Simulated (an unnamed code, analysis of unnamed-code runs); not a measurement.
# Can an added hole hop between F atoms in K2TiF6 (P-3m1)?

Question: does an added hole stay on the F atom where it is started in K2TiF6 (P-3m1), and if so, how high is the barrier for a hop to another F site nearby? Model: a cell of 54 host atoms.

Program: the unnamed code. Level of theory: plane-wave PAW DFT, PBEsol+U; relaxation of all atoms of a supercell at fixed charge in a uniform background. Results are calculated unless marked as measured.

## 1. Set-up

The cell holds 54 atoms: 12 K, 6 Ti and 36 F. Its edges and angles: a = 9.892 Å, b = 9.892 Å, c = 9.271 Å, α = 90.0°, β = 90.0°, γ = 120.0°. It derives from K2TiF6 (space group P-3m1). Nearest the centre at fractional (0.588, 0.412, 0.500): F50 at 1.30 Å, F15 at 1.30 Å, Ti36 at 1.35 Å, F17 at 2.31 Å, F48 at 2.31 Å, K33 at 2.63 Å, K2 at 2.63 Å, F54 at 2.99 Å.

Hubbard terms: F p 7.0 eV. They were chosen, not fitted, to curb self-interaction in the shells named, the trial site's among them. The two sites are F15 and F50. The cell's shortest repeat is 9.3 Å.

## 2. The cell without the carrier

The neutral cell is relaxed first, from small random displacements, so that bond lengths and moments with the carrier can be set beside those of a relaxed cell without it.

The input, neutral.relax/input.yaml:

```yaml
crystal:
  lattice:
    - [8.56710139, 4.94621829, 0.0]
    - [-8.56710139, 4.94621829, 0.0]
    - [0.0, 0.0, 9.27079575]
  atoms:
    - { symbol: K, position: [0.0, 0.666667, 0.349906] }
    - { symbol: K, position: [0.333333, 0.333333, 0.349906] }
    - { symbol: K, position: [0.666667, 0.0, 0.349906] }
    - { symbol: K, position: [0.0, 0.333333, 0.150094] }
    - { symbol: K, position: [0.333333, 0.0, 0.150094] }
    - { symbol: K, position: [0.666667, 0.666667, 0.150094] }
    - { symbol: Ti, position: [0.0, 0.0, 0.0] }
    - { symbol: Ti, position: [0.333333, 0.666667, 0.0] }
    - { symbol: Ti, position: [0.666667, 0.333333, 0.0] }
    - { symbol: F, position: [0.157071, 0.0, 0.387277] }
    - { symbol: F, position: [0.490405, 0.666667, 0.387277] }
    - { symbol: F, position: [0.823738, 0.333333, 0.387277] }
    - { symbol: F, position: [0.0, 0.157071, 0.387277] }
    - { symbol: F, position: [0.333333, 0.823738, 0.387277] }
    - { symbol: F, position: [0.666667, 0.490405, 0.387277] }
    - { symbol: F, position: [0.176262, 0.509595, 0.387277] }
    - { symbol: F, position: [0.509595, 0.176262, 0.387277] }
    - { symbol: F, position: [0.842929, 0.842929, 0.387277] }
    - { symbol: F, position: [0.157071, 0.157071, 0.112723] }
    - { symbol: F, position: [0.490405, 0.823738, 0.112723] }
    - { symbol: F, position: [0.823738, 0.490405, 0.112723] }
    - { symbol: F, position: [0.176262, 0.666667, 0.112723] }
    - { symbol: F, position: [0.509595, 0.333333, 0.112723] }
    - { symbol: F, position: [0.842929, 0.0, 0.112723] }
    - { symbol: F, position: [0.0, 0.842929, 0.112723] }
    - { symbol: F, position: [0.333333, 0.509595, 0.112723] }
    - { symbol: F, position: [0.666667, 0.176262, 0.112723] }
    - { symbol: K, position: [0.0, 0.666667, 0.849906] }
    - { symbol: K, position: [0.333333, 0.333333, 0.849906] }
    - { symbol: K, position: [0.666667, 0.0, 0.849906] }
    - { symbol: K, position: [0.0, 0.333333, 0.650094] }
    - { symbol: K, position: [0.333333, 0.0, 0.650094] }
    - { symbol: K, position: [0.666667, 0.666667, 0.650094] }
    - { symbol: Ti, position: [0.0, 0.0, 0.5] }
    - { symbol: Ti, position: [0.333333, 0.666667, 0.5] }
    - { symbol: Ti, position: [0.666667, 0.333333, 0.5] }
    - { symbol: F, position: [0.157071, 0.0, 0.887277] }
    - { symbol: F, position: [0.490405, 0.666667, 0.887277] }
    - { symbol: F, position: [0.823738, 0.333333, 0.887277] }
    - { symbol: F, position: [0.0, 0.157071, 0.887277] }
    - { symbol: F, position: [0.333333, 0.823738, 0.887277] }
    - { symbol: F, position: [0.666667, 0.490405, 0.887277] }
    - { symbol: F, position: [0.176262, 0.509595, 0.887277] }
    - { symbol: F, position: [0.509595, 0.176262, 0.887277] }
    - { symbol: F, position: [0.842929, 0.842929, 0.887277] }
    - { symbol: F, position: [0.157071, 0.157071, 0.612723] }
    - { symbol: F, position: [0.490405, 0.823738, 0.612723] }
    - { symbol: F, position: [0.823738, 0.490405, 0.612723] }
    - { symbol: F, position: [0.176262, 0.666667, 0.612723] }
    - { symbol: F, position: [0.509595, 0.333333, 0.612723] }
    - { symbol: F, position: [0.842929, 0.0, 0.612723] }
    - { symbol: F, position: [0.0, 0.842929, 0.612723] }
    - { symbol: F, position: [0.333333, 0.509595, 0.612723] }
    - { symbol: F, position: [0.666667, 0.176262, 0.612723] }
basis:
  ecutwfc: 420
  xc_grid: 2
hamiltonian:
  xc: pbesol
  hubbard: { sites: [{ species: F, l: p, u_eff: 7.0 }] }
kpoints:
  mp_grid: { grid: [1, 1, 1] }
scf:
  occupations: { method: fermi_dirac, width: 0.01 }
  max_iter: 120
  lower_state_search: "off"
output:
  forces: true
relax:
  f_tol: 0.02
  max_steps: 70
  random_displacement: { amplitude: 0.04, seed: 552 }
checkpoint:
  write: "../neutral.relax.run"
  compress: false
  write_wavefunctions: true
  write_every: 100000
```

Run with:

```console
> dft run input.yaml --threads 4 --pin off --max-ram 9420MiB --backend cpu --events-out ev --progress --plain --runs-dir out
```

Numbers of over 12 decimals in the logs are rounded to 6 here.

Output:

```text
[... repeated set-up lines and file paths are left out, and long positions are rounded to six places ...]
K: projections on atomic orbitals take those of the free atom [Ne] 3s2 3p6 4s1, of charge +0.00 (hamiltonian.pseudopotentials.projection_atoms); the dataset's partial waves leave at most 2.3e-7 of an orbital's norm unspanned inside its sphere
Ti: projections on atomic orbitals take those of the free atom [Ne] 3s2 3p6 3d2 4s2, of charge +0.00 (hamiltonian.pseudopotentials.projection_atoms); the dataset's partial waves leave at most 4.1e-7 of an orbital's norm unspanned inside its sphere
F: projections on atomic orbitals take those of the free atom [He] 2s2 2p5, of charge +0.00 (hamiltonian.pseudopotentials.projection_atoms); the dataset's partial waves leave at most 1.6e-8 of an orbital's norm unspanned inside its sphere
Engine: dft, aarch64-unknown-linux-gnu
Pseudopotentials: kind: paw
Pseudopotential: K, paw, valence charge 9, recommended cutoff 420 eV (normal), K.paw
Pseudopotential: Ti, paw, valence charge 12, recommended cutoff 420 eV (normal), Ti.paw
Pseudopotential: F, paw, valence charge 7, recommended cutoff 420 eV (normal), F.paw
Functional definition: PBEsol
  exchange = pbesol_x
  correlation = pbesol_c
Crystal: 54 atoms, lattice volume = 785.695 Å³
Basis set: ecut = 420 eV, 15427 PW (Γ), exchange–correlation on 144×144×128 points (8 copies of the dense FFT grid, shifted against one another)
Bands: 270, of which v1, the nominal top of the filled ones, is band 216 counted from 1 (215 counted from 0)
Symmetry: 1 space group operations
k-points: 1
[...]
[... 2 atoms left out ...]
  atom  15  F     -0.00003902     0.00070840     0.00058237
  [... 1 atom left out ...]
  atom  17  F      0.00037565     0.00013725     0.00072141
  [... 15 atoms left out ...]
  atom  33  K     -0.00006255    -0.00047657    -0.00029190
  [... 2 atoms left out ...]
  atom  36  Ti    -0.00017487     0.00024082     0.00040607
  [... 11 atoms left out ...]
  atom  48  F     -0.00025827     0.00072151     0.00056173
  [... 1 atom left out ...]
  atom  50  F     -0.00069479    -0.00013777     0.00016503
  [... 2 atoms left out ...]
  atom  53  F     -0.00029384    -0.00106838     0.00085282
  atom  54  F      0.00010857     0.00010689     0.00115607
  max |Σ_I F_I| component: 2.94e-5 eV/Å
--- Band table (eV) ---
  k-point 0: bands = ["-55.5887", "-55.5844", "-55.5843", "-55.5818", [... 262 left out ...] "13.0852", "13.0859", "13.1796", "13.1796"]
Occupation matrices written to <dir>
--- Relaxed structure (4 steps of the walk, 4 accepted, 0 SCFs on fresh bases) ---
  F+E_penalty+E_count = -61884.83854011 eV   max|allowed force component| = 1.866e-3 eV/Å
  atoms:
    - { symbol: K, position: [-0.000343, 0.666460, 0.340698] }
    - { symbol: K, position: [0.332895, 0.333190, 0.340776] }
    [... 9 atoms left out ...]
    - { symbol: F, position: [0.822501, 0.331777, 0.386495] }
    [... 2 atoms left out ...]
    - { symbol: F, position: [0.667664, 0.490851, 0.386735] }
    [... 1 atom left out ...]
    - { symbol: F, position: [0.508566, 0.176964, 0.386624] }
    [... 15 atoms left out ...]
    - { symbol: K, position: [0.666335, 0.666501, 0.658061] }
    [... 2 atoms left out ...]
    - { symbol: Ti, position: [0.666290, 0.333127, 0.499036] }
    [... 11 atoms left out ...]
    - { symbol: F, position: [0.824074, 0.489351, 0.611390] }
    [... 1 atom left out ...]
    - { symbol: F, position: [0.510099, 0.334532, 0.611532] }
    [... 2 atoms left out ...]
    - { symbol: F, position: [0.331701, 0.508826, 0.611658] }
    - { symbol: F, position: [0.664911, 0.175363, 0.611263] }
[key lines of the parts left out:]
SCF converged after 8 iterations
Free energy (F): -61884.838540 eV
Fermi energy:    1.694027 eV
```

Elapsed: 20 s, on 4 threads of Arm Neoverse V2, shared host; peak memory 1 GiB; 72 s of CPU time.

The largest displacement from an ideal site is 0.081 Å.

## 3. The hole on the first site

The nearest neighbour or neighbours of the site start displaced and the site's starting moment is changed by the carrier's spin, since a carrier doesn't trap itself in the undistorted lattice.

The input, A.relax/input.yaml:

```yaml
crystal:
  lattice:
    - [8.56710139, 4.94621829, 0.0]
    - [-8.56710139, 4.94621829, 0.0]
    - [0.0, 0.0, 9.27079575]
  atoms:
    - { symbol: K, position: [-0.000343, 0.66646, 0.340698] }
    - { symbol: K, position: [0.332895, 0.33319, 0.340776] }
    - { symbol: K, position: [0.666373, -0.000183, 0.340662] }
    - { symbol: K, position: [-0.000399, 0.333153, 0.157911] }
    - { symbol: K, position: [0.333064, -5.1e-05, 0.158078] }
    - { symbol: K, position: [0.666243, 0.666406, 0.158016] }
    - { symbol: Ti, position: [-0.000372, -0.000227, -0.00046] }
    - { symbol: Ti, position: [0.332889, 0.666542, -0.000509] }
    - { symbol: Ti, position: [0.666231, 0.333118, -0.000905] }
    - { symbol: F, position: [0.156065, -0.001389, 0.387164] }
    - { symbol: F, position: [0.489309, 0.665167, 0.386903] }
    - { symbol: F, position: [0.822501, 0.331777, 0.386495] }
    - { symbol: F, position: [0.00106, 0.157532, 0.387232] }
    - { symbol: F, position: [0.334537, 0.824306, 0.387055] }
    - { symbol: F, position: [0.667664, 0.490851, 0.386735], spin: 1.0 }
    - { symbol: F, position: [0.175314, 0.510326, 0.387035] }
    - { symbol: F, position: [0.508566, 0.176964, 0.386624] }
    - { symbol: F, position: [0.842063, 0.84356, 0.387192] }
    - { symbol: F, position: [0.157212, 0.156066, 0.111971] }
    - { symbol: F, position: [0.490449, 0.82278, 0.111968] }
    - { symbol: F, position: [0.823846, 0.48952, 0.111407] }
    - { symbol: F, position: [0.17649, 0.667806, 0.111786] }
    - { symbol: F, position: [0.509839, 0.334349, 0.111425] }
    - { symbol: F, position: [0.843183, 0.000963, 0.111838] }
    - { symbol: F, position: [-0.0018, 0.842128, 0.111968] }
    - { symbol: F, position: [0.33139, 0.508785, 0.111832] }
    - { symbol: F, position: [0.665015, 0.175534, 0.111471] }
    - { symbol: K, position: [-0.000407, 0.666452, 0.840631] }
    - { symbol: K, position: [0.332932, 0.333253, 0.840748] }
    - { symbol: K, position: [0.666361, -0.000214, 0.840733] }
    - { symbol: K, position: [-0.000396, 0.33313, 0.65809] }
    - { symbol: K, position: [0.333005, -0.00011, 0.658239] }
    - { symbol: K, position: [0.666335, 0.666501, 0.658061] }
    - { symbol: Ti, position: [-0.000269, -0.000154, 0.499561] }
    - { symbol: Ti, position: [0.333083, 0.666571, 0.499371] }
    - { symbol: Ti, position: [0.666282, 0.312108, 0.514029] }
    - { symbol: F, position: [0.15599, -0.001527, 0.887228] }
    - { symbol: F, position: [0.489279, 0.665213, 0.88722] }
    - { symbol: F, position: [0.822556, 0.331829, 0.886678] }
    - { symbol: F, position: [0.00099, 0.157514, 0.887257] }
    - { symbol: F, position: [0.334354, 0.824253, 0.887129] }
    - { symbol: F, position: [0.667439, 0.490689, 0.886675] }
    - { symbol: F, position: [0.175315, 0.510316, 0.886961] }
    - { symbol: F, position: [0.508677, 0.176747, 0.886694] }
    - { symbol: F, position: [0.842112, 0.843499, 0.887014] }
    - { symbol: F, position: [0.157342, 0.156097, 0.612034] }
    - { symbol: F, position: [0.490818, 0.822714, 0.611818] }
    - { symbol: F, position: [0.824074, 0.489351, 0.61139] }
    - { symbol: F, position: [0.176894, 0.668025, 0.611839] }
    - { symbol: F, position: [0.510099, 0.334532, 0.611532] }
    - { symbol: F, position: [0.843473, 0.001196, 0.61202] }
    - { symbol: F, position: [-0.00159, 0.842155, 0.611872] }
    - { symbol: F, position: [0.331701, 0.508826, 0.611658] }
    - { symbol: F, position: [0.664911, 0.175363, 0.611263] }
total_charge: 1
basis:
  ecutwfc: 420
  xc_grid: 2
hamiltonian:
  xc: pbesol
  hubbard: { sites: [{ species: F, l: p, u_eff: 7.0 }] }
kpoints:
  mp_grid: { grid: [1, 1, 1] }
magnetization:
  spin_polarized: true
  initial_magnetization: 1
  spin_locking: { lock_magnetization: hard }
scf:
  occupations: { method: fermi_dirac, width: 0.01 }
  max_iter: 120
  lower_state_search: "off"
output:
  forces: true
relax:
  f_tol: 0.015
  max_steps: 70
  escape_saddle: false
checkpoint:
  write: "../A.relax.run"
  compress: false
  write_wavefunctions: true
  write_every: 100000
```

Output:

```text
[...]
Crystal: 54 atoms, lattice volume = 785.695 Å³
Basis set: ecut = 420 eV, 15427 PW (Γ), exchange–correlation on 144×144×128 points (8 copies of the dense FFT grid, shifted against one another)
Bands: 270, of which v1, the nominal top of the filled ones, is band 216 counted from 1 (215 counted from 0)
Symmetry: 1 space group operations
[...]
k-points: 1
[...]
Starting moments: Σ|m| = 1 μB on 1 of 54 sites
[...]
SCF iter   1: F=—  HF=-61900.952822 eV  |F-HF|=—  |Δ(HF+E_count)|=         —  Δρ=5.21e-2 (↑4.82e-2 ↓5.21e-2)  dr2=7.53e1  dr2_m=5.68e-1  M=1.000 μB ∫|m|=1.219 μB  β_m=0.30  ethr=3.10e-3  ⟨swp⟩=5.0  Hψ=2101  notcnv=0  defer=46
[...]
spin=Collinear: Resta preconditioning applied to the charge; magnetization (m = ρ↑ − ρ↓) channel mixes plain (no charge-response kernel on spin).
SCF iter   2: F=—  HF=-61888.830732 eV  |F-HF|=—  |Δ(HF+E_count)|=    1.21e1  Δρ=2.67e-2 (↑2.22e-2 ↓2.67e-2)  dr2=2.61e1  dr2_m=4.05e-1  M=1.000 μB ∫|m|=1.133 μB  β_m=0.46  ethr=3.10e-3  ⟨swp⟩=2.5  Hψ=1043  notcnv=0  defer=72
[...]
SCF iter  15: F=-61883.911871 eV  HF=-61883.911872 eV  |F-HF|=9.43e-7  |Δ(HF+E_count)|=   4.85e-5  Δρ=1.03e-5 (↑7.58e-6 ↓1.03e-5)  dr2=2.20e-6  dr2_m=1.01e-7  M=1.000 μB ∫|m|=1.092 μB  ethr=1.02e-9  ⟨swp⟩=2.0  Hψ=1694  notcnv=0
SCF 1 converged in 15 iterations: F = -61883.911871 eV  dr2 = 2.20e-6
[...]
relax step   1: F+E_penalty+E_count = -61883.91187139 eV  Δ(F+E_penalty+E_count) = +0.000e0 eV  max|allowed force component| = 4.192e0 eV/Å  Δτ_max = 0.0000 Å  (15 SCF iters, dr2 threshold 5.63e-6 eV, accepted)
[...]
relax step   2: F+E_penalty+E_count = -61884.83384262 eV  Δ(F+E_penalty+E_count) = -9.220e-1 eV  max|allowed force component| = 1.938e0 eV/Å  Δτ_max = 0.1950 Å  (11 SCF iters, dr2 threshold 1.00e-4 eV, accepted)
relax step   3: F+E_penalty+E_count = -61885.11953847 eV  Δ(F+E_penalty+E_count) = -2.857e-1 eV  max|allowed force component| = 4.042e-1 eV/Å  Δτ_max = 0.1717 Å  (12 SCF iters, dr2 threshold 1.00e-4 eV, accepted)
relax step   4: F+E_penalty+E_count = -61885.18027229 eV  Δ(F+E_penalty+E_count) = -6.073e-2 eV  max|allowed force component| = 3.730e-1 eV/Å  Δτ_max = 0.1058 Å  (12 SCF iters, dr2 threshold 1.02e-5 eV, accepted)
relax step   5: F+E_penalty+E_count = -61885.19568145 eV  Δ(F+E_penalty+E_count) = -1.541e-2 eV  max|allowed force component| = 1.652e-1 eV/Å  Δτ_max = 0.0409 Å  (7 SCF iters, dr2 threshold 8.69e-6 eV, accepted)
relax step   6: F+E_penalty+E_count = -61885.20064291 eV  Δ(F+E_penalty+E_count) = -4.961e-3 eV  max|allowed force component| = 5.744e-2 eV/Å  Δτ_max = 0.0310 Å  (7 SCF iters, dr2 threshold 5.36e-6 eV, accepted)
relax step   7: F+E_penalty+E_count = -61885.20143229 eV  Δ(F+E_penalty+E_count) = -7.894e-4 eV  max|allowed force component| = 2.836e-2 eV/Å  Δτ_max = 0.0083 Å  (7 SCF iters, dr2 threshold 3.99e-7 eV, accepted)
relax step   8: F+E_penalty+E_count = -61885.20144068 eV  Δ(F+E_penalty+E_count) = -8.382e-6 eV  max|allowed force component| = 3.531e-2 eV/Å  Δτ_max = 0.0204 Å  (12 SCF iters, accepted)
relax step   9: F+E_penalty+E_count = -61885.20178193 eV  Δ(F+E_penalty+E_count) = -3.413e-4 eV  max|allowed force component| = 6.643e-3 eV/Å  Δτ_max = 0.0064 Å  (7 SCF iters, dr2 threshold 3.04e-7 eV, accepted)
iter 1 solved again at ethr=1.23e-11 eV; its pass at ethr=3.10e-3 eV (dr2=5.30e-8 eV) is discarded
[...]
SCF iter   5: F=-61885.201782 eV  HF=-61885.201782 eV  |F-HF|=1.17e-8  |Δ(HF+E_count)|=   7.16e-8  Δρ=1.82e-6 (↑4.61e-7 ↓1.82e-6)  dr2=1.08e-8  dr2_m=5.96e-9  M=1.000 μB ∫|m|=1.068 μB  ethr=2.91e-12  ⟨swp⟩=1.0  Hψ=1386  notcnv=0
SCF 10 converged in 5 iterations: F = -61885.201782 eV  dr2 = 1.08e-8
relax step  10: F+E_penalty+E_count = -61885.20178227 eV  Δ(F+E_penalty+E_count) = -3.382e-7 eV  max|allowed force component| = 6.697e-3 eV/Å  Δτ_max = 0.0000 Å  (5 SCF iters, accepted)
NSCF: frozen V_eff on 1 k-points
[...]
SCF converged after 5 iterations
Magnetization: 1.0000 μB (216.0000 up, 215.0000 down)
Absolute magnetization: 1.0708 μB (∫|ρ↑−ρ↓|, with the PAW one-centre terms)
[...]
Per-site moments (μB) at R_I (Å): [(-0.00015572, 1.092559), (-0.000142428, 1.093752), (3.230524309385797e-6, 1.095561), [... 51 left out ...]
Free energy (F): -61885.201782 eV
[...]
Internal energy: -61885.201782 eV  (E = F + TS)
E sigma→0 (E₀):  -61885.201782 eV
Fermi energy:    0.777687 (↑ 1.585213, ↓ 0.774371) eV
[...]
--- Forces (eV/Å), atoms counted from 1 ---
  atom   1  K      0.00020164    -0.00191384    -0.00041303
  atom   2  K      0.00228675     0.00092356    -0.00069072
  [... 8 atoms left out ...]
  atom  11  F     -0.00128894    -0.00142997     0.00062215
  atom  12  F      0.00136202     0.00065392    -0.00109038
  [... 2 atoms left out ...]
  atom  15  F     -0.00191716     0.00110192     0.00103722
  [... 1 atom left out ...]
  atom  17  F     -0.00046020    -0.00060419    -0.00110372
  [... 15 atoms left out ...]
  atom  33  K      0.00354343    -0.00193114     0.00130720
  [... 2 atoms left out ...]
  atom  36  Ti    -0.00036309    -0.00023858     0.00008158
  [... 11 atoms left out ...]
  atom  48  F     -0.00131048     0.00173386    -0.00156518
  [... 1 atom left out ...]
  atom  50  F     -0.00172634    -0.00007100    -0.00056831
  [... 3 atoms left out ...]
  atom  54  F      0.00395641    -0.00265832     0.00204183
  max |Σ_I F_I| component: 1.50e-5 eV/Å
--- Band table (eV) ---
[...]
Occupation matrices written to <dir>
--- Relaxed structure (10 steps of the walk, 10 accepted, 0 SCFs on fresh bases) ---
  F+E_penalty+E_count = -61885.20178227 eV   max|allowed force component| = 6.697e-3 eV/Å
  atoms:
    - { symbol: K, position: [0.016830, 0.676500, 0.340573] }
    - { symbol: K, position: [0.316719, 0.326495, 0.340533] }
    [... 8 atoms left out ...]
    - { symbol: F, position: [0.491881, 0.656932, 0.391652] }
    - { symbol: F, position: [0.814739, 0.325269, 0.394669] }
    [... 2 atoms left out ...]
    - { symbol: F, position: [0.668275, 0.503470, 0.343936] }
    [... 1 atom left out ...]
    - { symbol: F, position: [0.515308, 0.179008, 0.394343] }
    [... 15 atoms left out ...]
    - { symbol: K, position: [0.666610, 0.677843, 0.668659] }
    [... 2 atoms left out ...]
    - { symbol: Ti, position: [0.665760, 0.311403, 0.520703] }
    [... 11 atoms left out ...]
    - { symbol: F, position: [0.815283, 0.501855, 0.590551] }
    [... 1 atom left out ...]
    - { symbol: F, position: [0.519609, 0.357317, 0.590350] }
    [... 3 atoms left out ...]
    - { symbol: F, position: [0.663379, 0.168263, 0.637714] }
```

Elapsed: 1.8 min, on 4 threads; peak memory 1.5 GiB.

The steps of the relaxation:

| step | energy less that of the first step (eV) | largest force component (eV/Å) |
| --- | --- | --- |
| 1 | 0.0000 | 4.1920 |
| 2 | -0.9220 | 1.9384 |
| 3 | -1.2077 | 0.4042 |
| 4 | -1.2684 | 0.3730 |
| 5 | -1.2838 | 0.1652 |
| 6 | -1.2888 | 0.0574 |
| 7 | -1.2896 | 0.0284 |
| 8 | -1.2896 | 0.0353 |
| 9 | -1.2899 | 0.0066 |
| 10 | -1.2899 | 0.0067 |

The atoms that moved most (Å):

| atom | dx | dy | dz | length |
| --- | --- | --- | --- | --- |
| F15 | -0.103 | 0.065 | -0.397 | 0.415 |
| K6 | -0.119 | 0.068 | -0.341 | 0.367 |
| F50 | -0.114 | 0.160 | -0.196 | 0.278 |
| F48 | -0.182 | 0.018 | -0.193 | 0.266 |
| F54 | 0.048 | -0.043 | 0.245 | 0.253 |
| K32 | 0.014 | -0.186 | 0.061 | 0.196 |
| K31 | 0.164 | 0.079 | 0.060 | 0.191 |
| K3 | 0.134 | -0.077 | -0.073 | 0.170 |

The moves above count from the input, in which the site's nearest neighbours were already displaced; the distances below compare with the cell without the carrier.

Distances from F15 without and with the hole:

```
atom  without (Å)  with (Å)
Ti36         1.87      2.50
 F50         2.60      2.71
 F48         2.60      2.71
 F21         2.99      2.61
 F23         2.99      2.61
```

The largest changes of the moments are 0.94 μB on F15, 0.01 μB on F21 and 0.01 μB on F23. The largest part sits on the chosen site.

(Continued in part 2 of 2.)

[Logs are printed without paths, hosts, clocks, repeated set-up lines and the standing remarks that a program may print on its own settings, such as how far it seeks lower states.]

[Hosts, paths, dates, database ids (printed as entryN), source tags and the programs' standing remarks are cut or masked in the printed files.]
